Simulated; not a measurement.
# Angle-resolved view of the (100) face of CsCl-type MgRh (slab Mg5Rh4)

How far below the vacuum do the levels of the (100) face of CsCl-type MgRh (slab Mg5Rh4) lie, and where along the normal do they sit?

Method: DFT, PBEsol, plane-wave PAW, default files, scalar-relativistic, in the first sound run; inputs show where later runs differ.

### Step 1. The structure

The cell holds 9 atoms: 5 Mg and 4 Rh. Its edges and angles: a = 3.099 Å, b = 3.099 Å, c = 26.397 Å, α = 90.0°, β = 90.0°, γ = 90.0°. It derives from MgRh. How the cell was made: not stoichiometric; both faces alike. Regions: L1, 1 atom (1 Mg); L2, 1 atom (1 Rh); L3, 1 atom (1 Mg); mid, 1 atom (1 Mg); rest, 5 atoms (3 Rh and 2 Mg). Vacuum lies along c.

### Step 2. Relaxation

The cut or typed positions aren't at rest, and spectra shift with geometry, so the relaxation comes first. 3 atoms are held to stand for the bulk.

input.yaml

```yaml
crystal:
  lattice:
    - [3.0992, 0.0, 0.0]
    - [0.0, 3.0992, 0.0]
    - [0.0, 0.0, 26.3968]
  atoms:
    - { symbol: Mg, position: [1.0, 1.0, 0.734816341] }
    - { symbol: Rh, position: [0.5, 0.5, 0.676112256] }
    - { symbol: Mg, position: [1.0, 1.0, 0.617408171] }
    - { symbol: Rh, position: [0.5, 0.5, 0.558704085] }
    - { symbol: Mg, position: [1.0, 1.0, 0.5] }
    - { symbol: Rh, position: [0.5, 0.5, 0.441295915] }
    - { symbol: Mg, position: [1.0, 1.0, 0.382591829] }
    - { symbol: Rh, position: [0.5, 0.5, 0.323887744] }
    - { symbol: Mg, position: [1.0, 1.0, 0.265183659] }
kpoints:
  mp_grid: { grid: [10, 10, 1] }
scf:
  occupations: { method: fermi_dirac, width: 0.05 }
  n_extra_bands: 9
hamiltonian:
  xc: pbesol
  pseudopotentials: { kind: paw }
output:
  forces: true
  write_potential: true
  volumetric_format: []
relax:
  f_tol: 0.03
  max_steps: 45
  constraints: [{ sites: [3, 4, 5] }]
```

The run is started by

```bash
> dft run input.yaml --threads 8 --pin off --max-ram 20480MiB --backend cpu --events-out ev --progress --plain --runs-dir out
```

Numbers of over 12 decimals in the logs are rounded to 6 here.

Log:

```text
scf.n_extra_bands = 9 over 59 filled bands (N_el = 118.0): the run solves 68 bands
Engine: dft, aarch64-unknown-linux-gnu
Pseudopotentials: kind: paw
Pseudopotential: Mg, paw, valence charge 10, recommended cutoff 420 eV (normal), Mg.paw
Pseudopotential: Rh, paw, valence charge 17, recommended cutoff 420 eV (normal), Rh.paw
Functional definition: PBEsol
  exchange = pbesol_x
  correlation = pbesol_c
Crystal: 9 atoms, lattice volume = 253.542 Å³
Basis set: ecut = 420 eV, 4977 PW (Γ), exchange–correlation on 48×48×360 points (8 copies of the dense FFT grid, shifted against one another)
Bands: 68, of which v1, the nominal top of the filled ones, is band 59 counted from 1 (58 counted from 0)
Symmetry: 16 space group operations
Space group: P4/mmm (ITA 123), of the structure as read, at distance tolerance 6.3e-5 Å
k-points: 21 of 100
Non-local potential: Mg, projectors of the file, l = 0: 3, l = 1: 2, l = 2: 1
Non-local potential: Rh, projectors of the file, l = 0: 3, l = 1: 2, l = 2: 2, l = 3: 1
PAW form: soft (Blöchl's): semilocal exchange-correlation on the pseudo side does not see the compensation charge
PAW frozen core: Mg, regenerated for the run's functional, and the local potential with it (the file was generated under x = pbe(κ = 0.804, μ = 0.219515), c = pbe(β = 0.066725))
PAW frozen core: Rh, regenerated for the run's functional, and the local potential with it (the file was generated under x = pbe(κ = 0.804, μ = 0.219515), c = pbe(β = 0.066725))
PAW one-centre angular grid: Mg, 110 points (default); XC on 64 Gauss nodes
PAW one-centre angular grid: Rh, 590 points (default); XC on 64 Gauss nodes
Initial density: superposition of atomic densities (neutral atoms: chi_scale 0, normalization atom), corrected by the library's trained network
Initial wavefunctions: pseudopotential atomic-orbital guess
Functional: x = pbesol(κ = 0.804, μ = 0.123457), c = pbesol(β = 0.046)
SCF iter   1: F=—  HF=-34917.892375 eV  |F-HF|=—  |Δ(HF+E_count)|=         —  Δρ=5.89e-3  dr2=2.86e-1  ethr=1.77e-3  ⟨swp⟩=8.0  Hψ=5646  notcnv=0  defer=9
preconditioner: auto → LDOS  [metal: Δε(μ)=0.019 eV  Ē_g=4.696 eV  σ=0.050 eV  W_gap=0.10  n_scr=64 (ndim 8)  ℏωp=15.8 eV  f_vac=0.420  D(μ)=5.46/eV (n_scr^D=16)  β→1.0]
SCF iter   2: F=—  HF=-34917.877844 eV  |F-HF|=—  |Δ(HF+E_count)|=   1.45e-2  Δρ=2.87e-3  dr2=2.94e-2  ethr=2.43e-4  ⟨swp⟩=2.5  Hψ=2325  notcnv=0  defer=34
SCF iter   3: F=—  HF=-34917.875672 eV  |F-HF|=—  |Δ(HF+E_count)|=   2.17e-3  Δρ=1.89e-3  dr2=1.01e-2  ethr=2.50e-5  ⟨swp⟩=2.4  Hψ=2754  notcnv=0  defer=34
SCF iter   4: F=—  HF=-34917.874394 eV  |F-HF|=—  |Δ(HF+E_count)|=   1.28e-3  Δρ=4.86e-4  dr2=7.10e-4  ethr=8.57e-6  ⟨swp⟩=2.0  Hψ=1857  notcnv=0  defer=34
SCF iter   5: F=—  HF=-34917.874250 eV  |F-HF|=—  |Δ(HF+E_count)|=   1.44e-4  Δρ=1.50e-4  dr2=6.19e-5  ethr=6.02e-7  ⟨swp⟩=2.4  Hψ=2249  notcnv=0  defer=34
SCF iter   6: F=-34917.874242 eV  HF=-34917.874243 eV  |F-HF|=7.41e-7  |Δ(HF+E_count)|=   7.25e-6  Δρ=3.24e-5  dr2=3.06e-6  ethr=1.91e-8  ⟨swp⟩=11.7  Hψ=12910  notcnv=0
SCF 1 converged in 6 iterations: F = -34917.874242 eV  dr2 = 3.06e-6
  greatest PAW one-centre occupation: 1.000 electrons in one spin orbital (limit 2), on the Mg atom at site 6 (counted from 0), in its partial waves of l = 0
relax step   1: F+E_penalty+E_count = -34917.87424216 eV  Δ(F+E_penalty+E_count) = +0.000e0 eV  max|allowed force component| = 6.017e-1 eV/Å  Δτ_max = 0.0000 Å  (6 SCF iters, dr2 threshold 2.25e-5 eV, accepted)
Initial density: handed on by an earlier stage of this run
Initial wavefunctions: those handed on with the density
iter 1 solved again at ethr=9.95e-5 eV; its pass at ethr=3.10e-3 eV (dr2=1.17e-1 eV) is discarded
SCF iter   1: F=—  HF=-34917.959348 eV  |F-HF|=—  |Δ(HF+E_count)|=         —  Δρ=4.97e-3  dr2=1.26e-1  ethr=9.95e-5  ⟨swp⟩=2.0  Hψ=5385  notcnv=0  defer=34
preconditioner: auto → LDOS  [metal: Δε(μ)=0.014 eV  Ē_g=4.883 eV  σ=0.050 eV  W_gap=0.07  n_scr=64 (ndim 8)  ℏωp=15.8 eV  f_vac=0.437  D(μ)=5.34/eV (n_scr^D=16)  β→1.0]
SCF iter   2: F=—  HF=-34917.951528 eV  |F-HF|=—  |Δ(HF+E_count)|=   7.82e-3  Δρ=1.92e-3  dr2=1.51e-2  ethr=9.95e-5  ⟨swp⟩=2.2  Hψ=2021  notcnv=0  defer=34
SCF iter   3: F=—  HF=-34917.949539 eV  |F-HF|=—  |Δ(HF+E_count)|=   1.99e-3  Δρ=1.03e-3  dr2=6.86e-3  ethr=1.28e-5  ⟨swp⟩=2.0  Hψ=2619  notcnv=0  defer=35
SCF iter   4: F=—  HF=-34917.948724 eV  |F-HF|=—  |Δ(HF+E_count)|=   8.15e-4  Δρ=2.41e-4  dr2=6.42e-4  ethr=5.81e-6  ⟨swp⟩=2.0  Hψ=1858  notcnv=0  defer=35
SCF iter   5: F=—  HF=-34917.948730 eV  |F-HF|=—  |Δ(HF+E_count)|=   5.63e-6  Δρ=1.28e-4  dr2=6.48e-5  ethr=5.44e-7  ⟨swp⟩=2.0  Hψ=1861  notcnv=0  defer=35
SCF iter   6: F=-34917.948723 eV  HF=-34917.948724 eV  |F-HF|=8.43e-7  |Δ(HF+E_count)|=   5.85e-6  Δρ=2.58e-5  dr2=2.12e-6  ethr=1.92e-8  ⟨swp⟩=12.0  Hψ=13192  notcnv=0
SCF 2 converged in 6 iterations: F = -34917.948723 eV  dr2 = 2.12e-6
relax step   2: F+E_penalty+E_count = -34917.94872304 eV  Δ(F+E_penalty+E_count) = -7.448e-2 eV  max|allowed force component| = 1.533e-1 eV/Å  Δτ_max = 0.1796 Å  (6 SCF iters, dr2 threshold 2.26e-5 eV, accepted)
SCF iter   1: F=—  HF=-34917.959096 eV  |F-HF|=—  |Δ(HF+E_count)|=         —  Δρ=2.57e-3  dr2=2.16e-2  ethr=8.53e-5  ⟨swp⟩=4.5  Hψ=3356  notcnv=0  defer=34
preconditioner: auto → LDOS  [metal: Δε(μ)=0.029 eV  Ē_g=4.801 eV  σ=0.050 eV  W_gap=0.14  n_scr=64 (ndim 8)  ℏωp=15.8 eV  f_vac=0.430  D(μ)=5.50/eV (n_scr^D=16)  β→1.0]
SCF iter   2: F=—  HF=-34917.955901 eV  |F-HF|=—  |Δ(HF+E_count)|=   3.20e-3  Δρ=6.02e-4  dr2=5.36e-4  ethr=1.83e-5  ⟨swp⟩=2.0  Hψ=2159  notcnv=0  defer=35
SCF iter   3: F=—  HF=-34917.956215 eV  |F-HF|=—  |Δ(HF+E_count)|=   3.14e-4  Δρ=2.36e-4  dr2=2.23e-4  ethr=4.54e-7  ⟨swp⟩=2.0  Hψ=2494  notcnv=0  defer=35
SCF iter   4: F=—  HF=-34917.956180 eV  |F-HF|=—  |Δ(HF+E_count)|=   3.48e-5  Δρ=7.37e-5  dr2=1.06e-5  ethr=1.89e-7  ⟨swp⟩=2.0  Hψ=2094  notcnv=0  defer=35
SCF iter   5: F=-34917.956178 eV  HF=-34917.956179 eV  |F-HF|=3.69e-7  |Δ(HF+E_count)|=   1.64e-6  Δρ=1.30e-5  dr2=1.23e-6  ethr=1.25e-9  ⟨swp⟩=11.4  Hψ=12537  notcnv=0
SCF 3 converged in 5 iterations: F = -34917.956178 eV  dr2 = 1.23e-6
  Residual-converged pass: ⟨swp⟩=1.0  Hψ=1513  notcnv=0  max |occ|·‖R‖ = 7.0e-9 eV (tolerance 1.0e-8 eV)  dr2=1.23e-6  dr2_onsite=2.07e-8  max |Δocc| = 2.5e-11
relax step   3: F+E_penalty+E_count = -34917.95617841 eV  Δ(F+E_penalty+E_count) = -7.455e-3 eV  max|allowed force component| = 2.219e-2 eV/Å  Δτ_max = 0.0438 Å  (5 SCF iters, dr2 threshold 1.47e-6 eV, accepted)
iter 1 solved again at ethr=1.04e-9 eV; its pass at ethr=3.10e-3 eV (dr2=1.23e-6 eV) is discarded
SCF iter   1: F=—  HF=-34917.956146 eV  |F-HF|=—  |Δ(HF+E_count)|=         —  Δρ=1.30e-5  dr2=1.23e-6  ethr=1.04e-9  ⟨swp⟩=1.0  Hψ=3488  notcnv=0  defer=34
preconditioner: auto → LDOS  [metal: Δε(μ)=0.034 eV  Ē_g=4.816 eV  σ=0.050 eV  W_gap=0.17  n_scr=64 (ndim 8)  ℏωp=15.8 eV  f_vac=0.429  D(μ)=5.41/eV (n_scr^D=16)  β→1.0]
SCF iter   2: F=—  HF=-34917.956179 eV  |F-HF|=—  |Δ(HF+E_count)|=   3.29e-5  Δρ=9.44e-6  dr2=4.95e-7  ethr=1.04e-9  ⟨swp⟩=2.0  Hψ=1944  notcnv=0  defer=34
SCF iter   3: F=—  HF=-34917.956179 eV  |F-HF|=—  |Δ(HF+E_count)|=   3.87e-8  Δρ=4.87e-6  dr2=1.35e-7  ethr=4.20e-10  ⟨swp⟩=2.0  Hψ=2325  notcnv=0  defer=34
SCF iter   4: F=-34917.956179 eV  HF=-34917.956179 eV  |F-HF|=1.13e-8  |Δ(HF+E_count)|=   5.41e-9  Δρ=1.76e-6  dr2=1.72e-8  ethr=8.47e-11  ⟨swp⟩=9.3  Hψ=9062  notcnv=0
SCF 4 converged in 4 iterations: F = -34917.956179 eV  dr2 = 1.72e-8
relax step   4: F+E_penalty+E_count = -34917.95617905 eV  Δ(F+E_penalty+E_count) = -6.359e-7 eV  max|allowed force component| = 2.209e-2 eV/Å  Δτ_max = 0.0000 Å  (4 SCF iters, accepted)
NSCF: frozen V_eff on 21 k-points
the band table was solved once a step of the walk had ended and its energy, with any forces and stress, was formed, with the checks that follow a solve (6565 applications of the Hamiltonian). They found nothing against the state; the energy, forces and stress were not computed again (output.eigenvalues in the input reference)
WARN: The output density's exchange-correlation potential varies sharply where the density is thin. Do not read a vacuum level from v_tot or v_xc, or from such a field of the output density. On a cell that repeats whose density bears no net charge and no dipole along the vacuum's axis use v_es (v_loc + v_h of the components); under efield.dipole_correction with no amplitude use v_es + v_field, which holds any externa [...]
SCF converged after 4 iterations
Free energy (F): -34917.956179 eV
Harris-Foulkes:  -34917.956179 eV  (|F-HF|=1.13e-8)
Internal energy: -34917.911967 eV  (E = F + TS)
E sigma→0 (E₀):  -34917.934073 eV
Entropy (-TS):   -0.044212 eV (-4.912 meV/atom)
Fermi energy:    5.643101 eV
--- Per-component energies (eV) ---
  E_band       = -3100.853634
  E_kinetic    = 2688.967034
  E_local      = -155490.030099  (includes V_loc(G=0)·N_el)
  E_nonlocal   = 1918.176443
  E_hartree    = 75153.990760
  E_xc         = -1028.497176
  E_vxc        = -1301.344464  (∫ρ·V_xc dr)
  E_paw        = -15504.865264  (= ΣΔE_a)
  E_vpaw       = -1224.592569  (= ΣTr[D̂ρ^β])
  E_aug_tail   = 0.003398  (compensation charges beyond the density's cutoff)
  E_ewald      = 57342.943827
  E_core_change = 1.399110  (= ΣΔE_core)
  E_smearing   = -0.044212  (= −TS)
  E_closure    = -0.000000  (closes the sum)
  Σ components = -34917.956179   (vs F -34917.956179, Δ=0.00e0)
--- Forces (eV/Å), atoms counted from 1 ---
  atom   1  Mg     0.00000000     0.00000000     0.00383600
  atom   2  Rh     0.00000000     0.00000000     0.01397240
  atom   3  Mg     0.00000000     0.00000000    -0.02208735
  atom   4  Rh    -0.00000000     0.00000000    -0.12092511
  atom   5  Mg     0.00000000     0.00000000     0.00000000
  atom   6  Rh     0.00000000     0.00000000     0.12092511
  atom   7  Mg     0.00000000     0.00000000     0.02208735
  atom   8  Rh     0.00000000     0.00000000    -0.01397240
  atom   9  Mg     0.00000000     0.00000000    -0.00383600
  max |Σ_I F_I| component: 1.56e-17 eV/Å
--- Band table (eV; the first three rows and the last of 21) ---
  k-point 0: bands = [... 55 lower, 5.2996, 5.2996, 5.3751, 5.3799, 5.4872, 5.5525, 6.5614, 6.6685, ... 5 higher]
  k-point 1: bands = [... 55 lower, 5.1741, 5.2553, 5.2571, 5.3162, 5.3711, 5.4378, 6.6500, 6.8196, ... 5 higher]
  k-point 2: bands = [... 55 lower, 4.9629, 4.9677, 5.0061, 5.0938, 5.1560, 5.3496, 6.8600, 7.2172, ... 5 higher]
  k-point 20: bands = [... 55 lower, 6.3606, 6.4258, 6.4258, 7.1407, 7.1407, 8.2663, 8.2663, 9.4535, ... 5 higher]
--- Relaxed structure (4 steps of the walk, 4 accepted, 0 SCFs on fresh bases) ---
  F+E_penalty+E_count = -34917.95617905 eV   max|allowed force component| = 2.209e-2 eV/Å
  atoms:
    - { symbol: Mg, position: [1.0, 1.0, 0.729670] }
    - { symbol: Rh, position: [0.5, 0.5, 0.675884] }
    - { symbol: Mg, position: [1.0, 1.0, 0.616608] }
    - { symbol: Rh, position: [0.5, 0.5, 0.558704085] }
    - { symbol: Mg, position: [1.0, 1.0, 0.5] }
    - { symbol: Rh, position: [0.5, 0.5, 0.441295915] }
    - { symbol: Mg, position: [1.0, 1.0, 0.383392] }
    - { symbol: Rh, position: [0.5, 0.5, 0.324116] }
    - { symbol: Mg, position: [1.0, 1.0, 0.270330] }
```

Run time: 11 s. Hardware: 8 threads of Arm Neoverse V1, shared host; peak memory 1.2 GiB.

Relaxation path:

| step | energy less that of the first step (eV) | largest force component (eV/Å) |
| --- | --- | --- |
| 1 | 0.0000 | 0.6017 |
| 2 | -0.0745 | 0.1533 |
| 3 | -0.0819 | 0.0222 |
| 4 | -0.0819 | 0.0221 |

The run keeps the 16 symmetry operations that it works with, so distortions that break them were not tested.

The atoms that moved most (Å):

| atom | dx | dy | dz | length |
| --- | --- | --- | --- | --- |
| Mg1 | 0.000 | 0.000 | -0.136 | 0.136 |
| Mg9 | 0.000 | 0.000 | 0.136 | 0.136 |
| Mg7 | 0.000 | 0.000 | 0.021 | 0.021 |
| Mg3 | 0.000 | 0.000 | -0.021 | 0.021 |
| Rh2 | 0.000 | 0.000 | -0.006 | 0.006 |
| Rh8 | 0.000 | 0.000 | 0.006 | 0.006 |

This step gave:

* free energy: -34917.9562 eV
* energy at zero smearing: -34917.9341 eV
* smearing term TS: 0.04421 eV
* Fermi energy: 5.643 eV
* symmetry operations: 16
* work function, upper face: 3.155 eV
* work function, lower face: 3.155 eV

The relaxation ends 9.1 meV an atom lower, with a largest force component of 0.022 eV/Å on the free atoms.

### Step 3. Layer-resolved bands, DOS and potential

This is the main run. States are solved along the surface zone's path and weighed by where they lie along the normal, since photoemission sees the top layers.

input.yaml

```yaml
crystal:
  lattice:
    - [3.0992, 0.0, 0.0]
    - [0.0, 3.0992, 0.0]
    - [0.0, 0.0, 26.3968]
  atoms:
    - { symbol: Mg, position: [1.0, 1.0, 0.7296704139] }
    - { symbol: Rh, position: [0.5, 0.5, 0.6758842999] }
    - { symbol: Mg, position: [1.0, 1.0, 0.6166078079] }
    - { symbol: Rh, position: [0.5, 0.5, 0.558704085] }
    - { symbol: Mg, position: [1.0, 1.0, 0.5] }
    - { symbol: Rh, position: [0.5, 0.5, 0.441295915] }
    - { symbol: Mg, position: [1.0, 1.0, 0.3833921921] }
    - { symbol: Rh, position: [0.5, 0.5, 0.3241157001] }
    - { symbol: Mg, position: [1.0, 1.0, 0.2703295861] }
kpoints:
  mp_grid: { grid: [12, 12, 1] }
scf:
  occupations: { method: fermi_dirac, width: 0.05 }
  n_extra_bands: 9
hamiltonian:
  xc: pbesol
  pseudopotentials: { kind: paw }
output:
  forces: true
  write_potential: true
  volumetric_format: []
  dos:
    projected: true
    de: 0.05
    e_range: [-30, 12]
    method: { smearing: { sigma: 0.15, scheme: gaussian } }
  eigenstates:
    kpoints:
      - [0.5, 0.5, 0.0]
      - [0.475, 0.475, 0.0]
      - [0.45, 0.45, 0.0]
      - [0.425, 0.425, 0.0]
      - [0.4, 0.4, 0.0]
      - [0.375, 0.375, 0.0]
      # [... 40 more points ...]
      - [0.5, 0.42857143, 0.0]
      - [0.5, 0.46428571, 0.0]
    e_range: [-8.0, 4.0]
    unfold:
      supercell_matrix: [[1, 0, 0], [0, 1, 0], [0, 0, 1]]
      layers:
        axis: 3
        edges: [0.118796, 0.353754, 0.416575, 0.583425, 0.646245, 0.881203]
```

Log:

```text
[...]
Crystal: 9 atoms, lattice volume = 253.542 Å³
Basis set: ecut = 420 eV, 4977 PW (Γ), exchange–correlation on 48×48×360 points (8 copies of the dense FFT grid, shifted against one another)
Bands: 68, of which v1, the nominal top of the filled ones, is band 59 counted from 1 (58 counted from 0)
Symmetry: 16 space group operations
[...]
k-points: 28 of 144
[...]
SCF iter   1: F=—  HF=-34917.984689 eV  |F-HF|=—  |Δ(HF+E_count)|=         —  Δρ=5.51e-3  dr2=2.49e-1  ethr=1.77e-3  ⟨swp⟩=8.1  Hψ=7497  notcnv=0  defer=11
[...]
SCF iter   7: F=-34917.968779 eV  HF=-34917.968779 eV  |F-HF|=1.41e-7  |Δ(HF+E_count)|=   4.82e-7  Δρ=5.30e-6  dr2=9.74e-8  ethr=8.47e-11  ⟨swp⟩=18.9  Hψ=15481  notcnv=0
SCF 1 converged in 7 iterations: F = -34917.968779 eV  dr2 = 9.74e-8
[...]
NSCF: frozen V_eff on 48 k-points
[...]
SCF converged after 7 iterations
Free energy (F): -34917.968779 eV
[...]
Internal energy: -34917.927537 eV  (E = F + TS)
E sigma→0 (E₀):  -34917.948158 eV
Entropy (-TS):   -0.041242 eV (-4.582 meV/atom)
Fermi energy:    5.661261 eV
[...]
--- Forces (eV/Å), atoms counted from 1 ---
  atom   1  Mg     0.00000000    -0.00000000    -0.00214121
  atom   2  Rh     0.00000000     0.00000000     0.03690843
  atom   3  Mg     0.00000000     0.00000000    -0.04775251
  atom   4  Rh     0.00000000     0.00000000    -0.13266638
  atom   5  Mg     0.00000000     0.00000000     0.00000000
  atom   6  Rh     0.00000000     0.00000000     0.13266638
  atom   7  Mg     0.00000000     0.00000000     0.04775251
  atom   8  Rh     0.00000000     0.00000000    -0.03690843
  atom   9  Mg     0.00000000    -0.00000000     0.00214121
  max |Σ_I F_I| component: 1.34e-17 eV/Å
--- Band table (eV; the first three rows and the last of 28) ---
  k-point 0: bands = [... 55 lower, 5.3119, 5.3119, 5.3692, 5.3724, 5.5073, 5.5742, 6.5587, 6.6648, ... 5 higher]
  k-point 1: bands = [... 55 lower, 5.2230, 5.2846, 5.2848, 5.3248, 5.4254, 5.4934, 6.6221, 6.7713, ... 5 higher]
  k-point 2: bands = [... 55 lower, 4.9995, 5.0668, 5.0685, 5.2138, 5.2823, 5.3488, 6.7810, 7.0622, ... 5 higher]
  k-point 27: bands = [... 55 lower, 6.3826, 6.4388, 6.4388, 7.1464, 7.1464, 8.2774, 8.2774, 9.4728, ... 5 higher]
```

Elapsed: 11 s, on 8 threads; peak memory 1.3 GiB; 85 s of CPU time.

The column dr2 measures how far the density is from self-consistency, as an energy; F and HF (Harris–Foulkes) agree once it is small.

Numbers from this step:

```
free energy                                    : -34917.9688 eV
energy at zero smearing                        : -34917.9482 eV
smearing term TS                               : 0.04124 eV
Fermi energy                                   : 5.661 eV
zero of energy                                 : Fermi level
share of occupied states in no projected shell : 0.033 of the occupied states in the window
DOS at the Fermi level                         : 4.814 states/eV/cell
work function, upper face                      : 3.122 eV
work function, lower face                      : 3.122 eV
```

A(k,E), total over k along the path and E. Zero: Fermi level.

Ten even steps from '0' (0.0 eV⁻¹) to '9' (12.9 eV⁻¹), each cell a mean:
```
112100000000000000232211122211
121000101000000011123223433211
221000001110001111012233332222
421000000012221000000122111124
453110100000100000012211112244
124311111124443211222222221321
112452236776566764444443323211
111357677555555679976642233211
322345543222222224444565443223
233335653110001122222225643332
333455567543334444444443444333
444432113566666543333334444444
333322211112222111123333444333
222221110000000001223332111222
000011110100000111111100000000
000000111011111001110000000000
000000011100000111100000000000
000000001011111011000000000000
000000001110001110000000000000
000000000011111000000000000000
000000000000100000000000000000
000000000000000000000000000000
```
Columns: k along the path (Å⁻¹) from 0 to 3.46; rows upwards: E (eV) from -7.7 to 2.44.

[end of part 1 of 4]

[Logs are printed without paths, hosts, clocks, repeated set-up lines and the standing remarks that a program may print on its own settings, such as how far it seeks lower states.]

[Hosts, paths, dates, database ids (printed as entryN), source tags and the programs' standing remarks are cut or masked in the printed files.]

[Maps of the electrostatic potential energy from the program leave out the sawtooth potential of an applied field or a dipole correction, so their vacuum need not be flat; work functions include it.]
